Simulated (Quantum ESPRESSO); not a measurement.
# ZnNi: parallel and opposed starts, part 2 of 2

A self-consistent run ends on one state, which hangs on the start. Several orders of ZnNi are started in Quantum ESPRESSO and their energies compared.

Quantum ESPRESSO 7.5; PBE; plane waves with GBRV 1.5 PBE potentials, no spin-orbit coupling.

So far: Starting point; Start 1: ferro +; Run 2, typed as antiferro q=(1/2,1/2,1/2) +−.

The database entry behind the starting cell is an old determination (1936), so it need not match the best structure at ambient conditions.

### Step 4. Start 3: antiferro q=(1/2,1/2,0) +−

This order needs a doubled cell of 4 atoms.

Input file pw.in:

```
&CONTROL
  calculation = 'scf'
  prefix = 'pwscf'
  outdir = './tmp'
  pseudo_dir = './pseudo'
  disk_io = 'nowf'
/
&SYSTEM
  ibrav = 0
  nat = 4
  ntyp = 3
  ecutwfc = 40
  ecutrho = 280
  nbnd = 48
  occupations = 'smearing'
  smearing = 'fd'
  degauss = 0.00999582
  nspin = 2
  starting_magnetization(1) = 0
  starting_magnetization(2) = 0.0556
  starting_magnetization(3) = -0.0556
/
&ELECTRONS
  conv_thr = 8d-09
  electron_maxstep = 150
  mixing_beta = 0.3
/
ATOMIC_SPECIES
Zn     65.3800 zn_pbe_v1.uspp.F.UPF
Ni1    58.6934 ni_pbe_v1.4.uspp.F.UPF
Ni2    58.6934 ni_pbe_v1.4.uspp.F.UPF
CELL_PARAMETERS bohr
  10.4092952453    0.0000000000    0.0000000000
   5.2046476227    5.2046476227    0.0000000000
   0.0000000000    0.0000000000    6.0735797645
ATOMIC_POSITIONS crystal
Zn      0.0000000000    0.5000000000    0.5000000000
Zn      0.5000000000    0.5000000000    0.5000000000
Ni1     0.0000000000    0.0000000000    0.0000000000
Ni2     0.5000000000    0.0000000000    0.0000000000
K_POINTS automatic
5 10 10 0 0 0
```

Started as:

```
$ OMP_NUM_THREADS=1 mpirun -n 2 pw.x -nk 2 -in pw.in > pw.out
```

The program printed:

```text
     [... lines left out ...]
Program PWSCF v.7.5 starts
     [... lines left out ...]
     number of atoms/cell      =            4
     [... lines left out ...]
     number of electrons       =        76.00
     number of Kohn-Sham states=           48
     kinetic-energy cutoff     =      40.0000  Ry
     charge density cutoff     =     280.0000  Ry
     scf convergence threshold =      8.0E-09
     [... lines left out ...]
     16 Sym. Ops., with inversion, found
     [... lines left out ...]
     number of k points=    72  Fermi-Dirac smearing, width (Ry)=  0.0100
     [... lines left out ...]
     iteration # 17     ecut=    40.00 Ry     beta= 0.30
     [... lines left out ...]
     Magnetic moment per site  (integrated on atomic sphere of radius R)
     atom   1 (R=0.189)  charge= 18.5552  magn=  0.0000
     atom   2 (R=0.189)  charge= 18.5552  magn=  0.0000
     atom   3 (R=0.189)  charge= 16.7577  magn=  0.0000
     atom   4 (R=0.189)  charge= 16.7577  magn= -0.0000
     [... lines left out ...]
     the Fermi energy is    16.2388 ev
!    total energy              =   -1609.73647795 Ry
     estimated scf accuracy    <          5.2E-10 Ry
     smearing contrib. (-TS)   =      -0.00725341 Ry
     [... lines left out ...]
     total magnetization       =    -0.00 Bohr mag/cell
     absolute magnetization    =     0.00 Bohr mag/cell
     convergence has been achieved in  17 iterations
```

Elapsed: 2.3 min, on 2 MPI ranks of Arm Neoverse V2, shared host; peak memory 0.37 GiB; 4.6 min of CPU time.

The spin moment in the atom's sphere vanishes on all atoms.

Read from the output:

```yaml
smearing_term_ts: 0.09869 eV
magnetization: 0 μB
absolute_magnetization: 0 μB
final_state: non-magnetic
```

### Step 5. Start 4: antiferro q=(0,0,1/2) +−

The cell is doubled to 4 atoms to hold this order.

Edit pw.in of step 4 so:

```diff
@@ -32,11 +32,11 @@
 CELL_PARAMETERS bohr
-  10.4092952453    0.0000000000    0.0000000000
-   5.2046476227    5.2046476227    0.0000000000
-   0.0000000000    0.0000000000    6.0735797645
+   5.2046476227    0.0000000000    0.0000000000
+   0.0000000000    5.2046476227    0.0000000000
+   0.0000000000    0.0000000000   12.1471595291
 ATOMIC_POSITIONS crystal
-Zn      0.0000000000    0.5000000000    0.5000000000
-Zn      0.5000000000    0.5000000000    0.5000000000
+Zn      0.5000000000    0.5000000000    0.2500000000
+Zn      0.5000000000    0.5000000000    0.7500000000
 Ni1     0.0000000000    0.0000000000    0.0000000000
-Ni2     0.5000000000    0.0000000000    0.0000000000
+Ni2     0.0000000000    0.0000000000    0.5000000000
 K_POINTS automatic
-5 10 10 0 0 0
+10 10 5 0 0 0
```

The program printed:

```text
     [... lines left out ...]
Program PWSCF v.7.5 starts
     [... lines left out ...]
     number of atoms/cell      =            4
     [... lines left out ...]
     number of electrons       =        76.00
     number of Kohn-Sham states=           48
     kinetic-energy cutoff     =      40.0000  Ry
     charge density cutoff     =     280.0000  Ry
     scf convergence threshold =      8.0E-09
     [... lines left out ...]
     16 Sym. Ops., with inversion, found
     [... lines left out ...]
     number of k points=    63  Fermi-Dirac smearing, width (Ry)=  0.0100
     [... lines left out ...]
     iteration # 16     ecut=    40.00 Ry     beta= 0.30
     [... lines left out ...]
     Magnetic moment per site  (integrated on atomic sphere of radius R)
     atom   1 (R=0.378)  charge= 18.5552  magn=  0.0000
     atom   2 (R=0.378)  charge= 18.5552  magn=  0.0000
     atom   3 (R=0.378)  charge= 16.7575  magn=  0.0001
     atom   4 (R=0.378)  charge= 16.7575  magn= -0.0001
     [... lines left out ...]
     the Fermi energy is    16.2388 ev
!    total energy              =   -1609.73647797 Ry
     estimated scf accuracy    <          2.2E-09 Ry
     smearing contrib. (-TS)   =      -0.00725352 Ry
     [... lines left out ...]
     total magnetization       =    -0.00 Bohr mag/cell
     absolute magnetization    =     0.00 Bohr mag/cell
     convergence has been achieved in  16 iterations
```

Wall time 1.7 min (2 MPI ranks); peak memory 0.35 GiB.

Numbers from this step:

```
smearing term TS       : 0.09869 eV
magnetization          : 0 μB
absolute magnetization : 0 μB
final state            : non-magnetic
largest moment         : 0 μB
```

### Step 6. Run 5, typed as no spin polarisation

Input file pw.in:

```
&CONTROL
  calculation = 'scf'
  prefix = 'pwscf'
  outdir = './tmp'
  pseudo_dir = './pseudo'
  disk_io = 'nowf'
/
&SYSTEM
  ibrav = 0
  nat = 2
  ntyp = 2
  ecutwfc = 40
  ecutrho = 280
  nbnd = 26
  occupations = 'smearing'
  smearing = 'fd'
  degauss = 0.00999582
/
&ELECTRONS
  conv_thr = 4d-09
  electron_maxstep = 150
  mixing_beta = 0.3
/
ATOMIC_SPECIES
Zn     65.3800 zn_pbe_v1.uspp.F.UPF
Ni     58.6934 ni_pbe_v1.4.uspp.F.UPF
CELL_PARAMETERS bohr
   5.2046476227    0.0000000000    0.0000000000
   0.0000000000    5.2046476227    0.0000000000
   0.0000000000    0.0000000000    6.0735797645
ATOMIC_POSITIONS crystal
Zn      0.5000000000    0.5000000000    0.5000000000
Ni      0.0000000000    0.0000000000    0.0000000000
K_POINTS automatic
10 10 10 0 0 0
```

The program printed:

```text
     [... lines left out ...]
Program PWSCF v.7.5 starts
     [... lines left out ...]
     number of atoms/cell      =            2
     [... lines left out ...]
     number of electrons       =        38.00
     number of Kohn-Sham states=           26
     kinetic-energy cutoff     =      40.0000  Ry
     charge density cutoff     =     280.0000  Ry
     scf convergence threshold =      4.0E-09
     [... lines left out ...]
     16 Sym. Ops., with inversion, found
     [... lines left out ...]
     number of k points=   126  Fermi-Dirac smearing, width (Ry)=  0.0100
     [... lines left out ...]
     iteration # 12     ecut=    40.00 Ry     beta= 0.30
     [... lines left out ...]
     the Fermi energy is    16.2388 ev
!    total energy              =    -804.86824367 Ry
     estimated scf accuracy    <          2.7E-10 Ry
     smearing contrib. (-TS)   =      -0.00362675 Ry
     [... lines left out ...]
     convergence has been achieved in  12 iterations
```

Run time: 18 s. Hardware: 2 MPI ranks; peak memory 0.18 GiB.

Numbers from this step:

```
smearing term TS : 0.04934 eV
final state      : non-magnetic (no spin polarisation)
```

### Step 7. Energies of the orders

An order is kept where moments of 0.15 μB or more survive with the typed signs; meshes match where a doubled cell samples the same k points as the first cell.

Orders:

| start | final state | typed order kept | energy over the lowest (meV a seeded atom) | largest site moment (μB) | net moment (μB a cell of the first run) | mesh matched | CPU time (s) |
| --- | --- | --- | --- | --- | --- | --- | --- |
| ferro + | non-magnetic | no | 0.06375 | 0 | 0 | yes | 82.32 |
| antiferro q=(1/2,1/2,1/2) +- | non-magnetic | no | 0.06337 | 0 | 0 | yes | 283.6 |
| antiferro q=(1/2,1/2,0) +- | non-magnetic | no | 0.06388 | 0 | 0 | yes | 274.6 |
| antiferro q=(0,0,1/2) +- | non-magnetic | no | 0.06375 | 0 | 0 | yes | 201 |
| no spin polarisation | non-magnetic | - | 0 | 0 | 0 | yes | 34.92 |

### Step 8. Results

```json
{
  "lowest state found": "non-magnetic (from ferro +, antiferro q=(1/2,1/2,1/2) +-, antiferro q=(1/2,1/2,0) +-, antiferro q=(0,0,1/2) +- and no spin polarisation)",
  "largest site moment": "0 μB"
}
```

In words: The lowest state carries no moment, and no start kept one. Only these 5 starts were compared; other wavevectors, canted and longer-period orders were not. Energies are free energies at an electronic temperature of 1580 K, which lowers moments and differences where the moments are itinerant.

[Logs and program files are shortened in this print: banners, set-up blocks, solver, clock and traceback lines can be left out without a mark of their own.]

[Logs are printed without paths, hosts, clocks, repeated set-up lines and the standing remarks that a program may print on its own settings, such as how far it seeks lower states.]

[Hosts, paths, dates, database ids (printed as entryN), source tags and the programs' standing remarks are cut or masked in the printed files.]

[Where a cell is said to come from a database of computed structures, the database is the Materials Project.]
